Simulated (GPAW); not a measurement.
# How ZnS absorbs and reflects light

Wanted: where ZnS starts to absorb, how strongly, and its refractive index. The cell comes from an older database entry, whose edges can differ from later determinations, mostly by under a per cent.

Calculated with GPAW 26.7.0; DFT, LDA, plane-wave PAW (GPAW data sets), scalar-relativistic, RPA, optical limit.

Most raw output is cut from this account.

The database entry behind the starting cell differs from later determinations by our own check (about 0.1 % short), so it need not match the best structure at ambient conditions.

**1. The structure**

It takes space group F-43m (No. 216, cubic). The conventional cell has a = 5.404 Å, b = 5.404 Å, c = 5.404 Å, α = 90.00°, β = 90.00°, γ = 90.00°. Nearest to Zn lie 4 S at 2.34 Å. S has 4 Zn at 2.34 Å nearest. Farther neighbours and most contacts between anions are not listed.

Coordinates:

```cif
data_structure
_symmetry_space_group_name_H-M 'P 1'
_symmetry_Int_Tables_number 1
_cell_length_a 3.8212
_cell_length_b 3.8212
_cell_length_c 3.8212
_cell_angle_alpha 60.000
_cell_angle_beta 60.000
_cell_angle_gamma 60.000
_cell_volume 39.45
loop_
_atom_site_label
_atom_site_type_symbol
_atom_site_fract_x
_atom_site_fract_y
_atom_site_fract_z
_atom_site_occupancy
Zn1 Zn 0.75000 0.75000 0.75000 1
S2 S 0.00000 0.00000 0.00000 1
```

**2. Ground state**

The self-consistent density comes first; it also tells whether there is a gap, which decides the occupations and the need for a Drude term.

This step: DFT, LDA, plane-wave PAW (GPAW data sets), scalar-relativistic, ground state (GPAW 26.7.0).

File gs.py:

```python
from ase import Atoms
from ase.dft.bandgap import bandgap
from gpaw import GPAW, PW, FermiDirac

atoms = Atoms(['Zn', 'S'],
              cell=[[0.000000000000, 2.702000000000, 2.702000000000],
                    [2.702000000000, 0.000000000000, 2.702000000000],
                    [2.702000000000, 2.702000000000, 0.000000000000]],
              scaled_positions=[[0.750000000000, 0.750000000000, 0.750000000000],
                                [0.000000000000, 0.000000000000, 0.000000000000]],
              pbc=[True, True, True])
atoms.calc = GPAW(mode=PW(400), xc='LDA', kpts={'size': (7, 7, 7), 'gamma': True},
                  occupations=FermiDirac(0.05), maxiter=150, txt='gs.txt')
print('energy (eV)', atoms.get_potential_energy())
print('Fermi level (eV)', atoms.calc.get_fermi_level())
print('valence electrons', atoms.calc.get_number_of_electrons())
print('gap (eV)', bandgap(atoms.calc, output=None)[0])
print('direct gap (eV)', bandgap(atoms.calc, direct=True, output=None)[0])
atoms.calc.write('gs.gpw')
```

On the command line:

```bash
$ OMP_NUM_THREADS=1 python gs.py
```

Wall time 4.2 s (1 thread of Arm Neoverse V2, shared host); peak memory 0.13 GiB.

Read-outs, printed or worked out from the files:

```
energy                 : -8.222 eV
Fermi energy           : 4.392 eV
gap on the k-mesh      : 1.859 eV
direct gap on the mesh : 1.859 eV
electrons              : 18
```

There is a gap, 1.86 eV on this mesh (points off the mesh can give less), so no carriers' term is needed.

**3. Bands for the response**

At the fixed density, many empty bands are solved on the mesh of the response, since the spectrum sums over them.

This step: DFT, LDA, plane-wave PAW (GPAW data sets), scalar-relativistic, bands at fixed density (GPAW 26.7.0).

File nscf.py:

```python
from ase.dft.bandgap import bandgap
from gpaw import GPAW, FermiDirac

calc = GPAW('gs.gpw').fixed_density(kpts={'size': (12, 12, 12), 'gamma': True}, nbands=36, convergence={'bands': 30},
                                    occupations=FermiDirac(0.001), txt='nscf.txt')
print('gap (eV)', bandgap(calc, output=None)[0])
print('direct gap (eV)', bandgap(calc, direct=True, output=None)[0])
print('top band over the Fermi level (eV)', min(calc.get_eigenvalues(kpt=k)[29] for k in range(len(calc.get_ibz_k_points()))) - calc.get_fermi_level())
calc.write('full.gpw', mode='all')
```

On the command line:

```bash
$ OMP_NUM_THREADS=1 python nscf.py
```

Run time: 39 s. Hardware: 1 thread; peak memory 0.17 GiB.

**4. Dielectric function, RPA**

Transitions between filled and empty bands, summed over the zone, give the optical response, so mesh, band count and broadening shape it.

The induced potential is part of this response.

This step: DFT, LDA, plane-wave PAW (GPAW data sets), scalar-relativistic, RPA, optical limit (GPAW 26.7.0).

File df.py:

```python
from gpaw.response.df import DielectricFunction

df = DielectricFunction('full.gpw', frequencies={'type': 'nonlinear', 'domega0': 0.03, 'omega2': 8},
                        ecut=80,
                        eta=0.1,
                        nbands=30,
                        txt='df.txt')
for direction in ['x']:
    df.get_dielectric_function(xc='RPA', direction=direction, filename=f'df_{direction}.csv')
```

On the command line:

```bash
$ OMP_NUM_THREADS=1 python df.py
```

Wall time 6.5 s (1 thread); peak memory 0.29 GiB.

This step gave:

| Item | Value |
| --- | --- |
| electronic dielectric constant ε∞, mean over x, y and z (by symmetry where fewer were run) | 5.958 |
| main peak of Im epsilon, first axis | 5.782 eV |

The Im ε, E ∥ x has structure finer than the step of the table below, so its rows give means over 0.5 eV, whole bins alone (the curve runs from 0 to 19.9 eV). Peaks (eV: height): 4.47: 6.85, 5.77: 12.9, 7.67: 6.87.

Values under the direct gap are tails of Lorentzian lines. Table of Im ε, E ∥ x by photon energy; means over each step:

| photon energy (eV) | Im ε, E ∥ x |
| --- | --- |
| 0.5 | 0.0219 |
| 1.0 | 0.0524 |
| 1.5 | 0.161 |
| 2.0 | 0.517 |
| 2.5 | 1.31 |
| 3.0 | 1.54 |
| 3.5 | 2.81 |
| 4.0 | 4.44 |
| 4.5 | 6.05 |
| 5.0 | 5.32 |
| 5.5 | 7.99 |
| 6.0 | 11.2 |
| 6.5 | 7.30 |
| 7.0 | 4.70 |
| 7.5 | 6.29 |
| 8.0 | 5.53 |
| 8.5 | 4.54 |
| 9.0 | 3.50 |
| 9.5 | 2.83 |
| 10.0 | 2.34 |
| 10.5 | 2.40 |
| 11.0 | 1.98 |
| 11.5 | 1.75 |
| 12.0 | 1.56 |
| 12.5 | 1.48 |
| 13.0 | 1.18 |
| 13.5 | 1.19 |
| 14.0 | 0.948 |
| 14.5 | 0.737 |
| 15.0 | 0.632 |
| 15.5 | 0.590 |
| 16.0 | 0.502 |
| 16.5 | 0.428 |
| 17.0 | 0.471 |
| 17.5 | 0.449 |
| 18.0 | 0.376 |
| 18.5 | 0.438 |
| 19.0 | 0.462 |
| 19.5 | 0.469 |

The Re ε, E ∥ x by photon energy:

```
photon energy (eV)  Re ε, E ∥ x
               0.0         5.96
               0.5         6.01
               1.0         6.19
               1.5         6.58
               2.0         6.75
               2.5         6.66
               3.0         7.48
               3.5         8.71
               4.0         8.63
               4.5         5.91
               5.0         6.90
               5.5         7.57
               6.0         2.20
               6.5        -1.95
               7.0         1.08
               7.5        0.942
               8.0        -1.12
               8.5        -1.61
               9.0        -1.42
               9.5        -1.70
              10.0       -0.955
              10.5       -0.852
              11.0       -0.939
              11.5       -0.890
              12.0       -0.735
              12.5       -0.609
              13.0       -0.589
              13.5       -0.506
              14.0       -0.539
              14.5       -0.468
              15.0       -0.295
              15.5       -0.179
              16.0      -0.0981
              16.5       0.0509
              17.0        0.132
              17.5        0.121
              18.0        0.262
              18.5        0.298
              19.0        0.368
              19.5        0.303
```

The Im ε, E ∥ x has structure finer than the step of the table below, so its rows give means over 0.5 eV, whole bins alone (the curve runs from 0 to 19.9 eV). Peaks (eV: height): without local fields 4.42: 7.43, 5.77: 17.0, 7.44: 9.37; with local fields 4.47: 6.85, 5.77: 12.9, 7.67: 6.87.

Values under the direct gap are tails of Lorentzian lines. Im ε, E ∥ x against photon energy; means over each step:

```csv
photon energy (eV),without local fields,with local fields
0.5,0.0242,0.0219
1.0,0.0573,0.0524
1.5,0.168,0.161
2.0,0.527,0.517
2.5,1.33,1.31
3.0,1.60,1.54
3.5,3.00,2.81
4.0,4.89,4.44
4.5,6.53,6.05
5.0,6.08,5.32
5.5,10.6,7.99
6.0,14.0,11.2
6.5,8.56,7.30
7.0,7.17,4.70
7.5,8.98,6.29
8.0,6.44,5.53
8.5,4.85,4.54
9.0,3.52,3.50
9.5,2.71,2.83
10.0,2.53,2.34
10.5,2.48,2.40
11.0,1.88,1.98
11.5,1.59,1.75
12.0,1.45,1.56
12.5,1.24,1.48
13.0,1.01,1.18
13.5,1.01,1.19
14.0,0.756,0.948
14.5,0.582,0.737
15.0,0.549,0.632
15.5,0.507,0.590
16.0,0.431,0.502
16.5,0.421,0.428
17.0,0.458,0.471
17.5,0.368,0.449
18.0,0.360,0.376
18.5,0.331,0.438
19.0,0.360,0.462
19.5,0.357,0.469
```

Table of refractive index n and extinction k by photon energy:

```csv
photon energy (eV),n,k
0.0,2.44,0
0.5,2.45,0.00441
1.0,2.49,0.0103
1.5,2.56,0.0251
2.0,2.60,0.0824
2.5,2.60,0.296
3.0,2.75,0.307
3.5,2.99,0.455
4.0,3.02,0.711
4.5,2.71,1.21
5.0,2.81,0.986
5.5,3.01,1.21
6.0,2.56,2.08
6.5,1.57,2.10
7.0,1.69,1.33
7.5,1.93,1.67
8.0,1.51,1.84
8.5,1.30,1.82
9.0,1.06,1.59
9.5,0.879,1.57
10.0,0.900,1.33
10.5,0.976,1.34
11.0,0.768,1.24
11.5,0.736,1.20
12.0,0.721,1.12
12.5,0.722,1.06
13.0,0.610,0.980
13.5,0.645,0.960
14.0,0.527,0.904
14.5,0.435,0.811
15.0,0.449,0.705
15.5,0.461,0.626
16.0,0.458,0.555
16.5,0.483,0.427
17.0,0.558,0.424
17.5,0.544,0.418
18.0,0.597,0.306
18.5,0.652,0.355
19.0,0.697,0.342
19.5,0.659,0.363
```

The loss function −Im 1/ε at q → 0, E ∥ x has structure finer than the step of the table below, so its rows give means over 0.5 eV, whole bins alone (the curve runs from 0 to 19.9 eV). Peaks (eV: height): 16.44: 2.41, 17.72: 2.28.

Values under the direct gap are tails of Lorentzian lines. The loss function −Im 1/ε at q → 0, E ∥ x by energy loss; means over each step:

```
energy loss (eV)  loss function −Im 1/ε at q → 0, E ∥ x
             0.5                                 6.0e-4
             1.0                                0.00136
             1.5                                0.00358
             2.0                                 0.0107
             2.5                                 0.0242
             3.0                                 0.0250
             3.5                                 0.0359
             4.0                                 0.0483
             4.5                                 0.0777
             5.0                                 0.0755
             5.5                                 0.0641
             6.0                                 0.0857
             6.5                                  0.137
             7.0                                  0.206
             7.5                                  0.156
             8.0                                  0.174
             8.5                                  0.200
             9.0                                  0.244
             9.5                                  0.277
            10.0                                  0.366
            10.5                                  0.371
            11.0                                  0.417
            11.5                                  0.462
            12.0                                  0.540
            12.5                                  0.561
            13.0                                  0.675
            13.5                                  0.702
            14.0                                  0.794
            14.5                                   1.00
            15.0                                   1.34
            15.5                                   1.57
            16.0                                   1.92
            16.5                                   2.28
            17.0                                   1.95
            17.5                                   2.05
            18.0                                   1.85
            18.5                                   1.54
            19.0                                   1.40
            19.5                                   1.51
```

Optical constants at common wavelengths, from n + ik = √ε:

```csv
wavelength (nm),n,k,R (%),1/α
1064,2.51,0.013,18.5,6.4 µm
633,2.58,0.099,19.6,507 nm
450,2.71,0.251,21.6,143 nm
405,2.75,0.266,22.2,121 nm
365,2.90,0.355,24.3,82 nm
308,3.04,0.728,27.8,34 nm
248,2.81,0.985,27.4,20 nm
```

Below the direct gap, k and the depth come from the tails of the Lorentzian lines, not from transitions.

Rows near the edge hang on the gap, which this functional as a rule makes too small, and phonon-assisted absorption is left out.

**5. What came out**

- electronic dielectric constant ε∞, mean over x, y and z (by symmetry where fewer were run) (RPA): 5.96
- main peak of Im epsilon, first axis: 5.78 eV

In words: At this level (LDA, RPA) ZnS has ε∞ = 5.96 and n = 2.47 at 1550 nm, and Im ε peaks at 5.8 eV. On the mesh the gap is 1.86 eV and the least direct gap 1.86 eV. Local fields change the static value along x from 6.67 to 5.96 (-11 %). Distinct maxima of Im ε, read by a parabola through the highest points, lie at 4.45 eV (6.9), 5.78 eV (13), 6.26 eV (11) and 7.66 eV (6.9). Excitons and phonon-assisted transitions are missing; LDA gaps are as a rule too small, which pulls the onset down and ε∞ up. The sum runs over mesh points, so small or evenly spaced maxima can still be ripples of the mesh. In this version of GPAW the matrix elements of the optical limit are incomplete, which can lower ε − 1 by up to a tenth where first-row anions or d states rule, and shift it by more in d metals.

[Machine, clock and banner lines and Python warnings are left out of the logs.]

[Logs are printed without paths, hosts, clocks, repeated set-up lines and the standing remarks that a program may print on its own settings, such as how far it seeks lower states.]

[Hosts, paths, dates, database ids (printed as entryN), source tags and the programs' standing remarks are cut or masked in the printed files.]
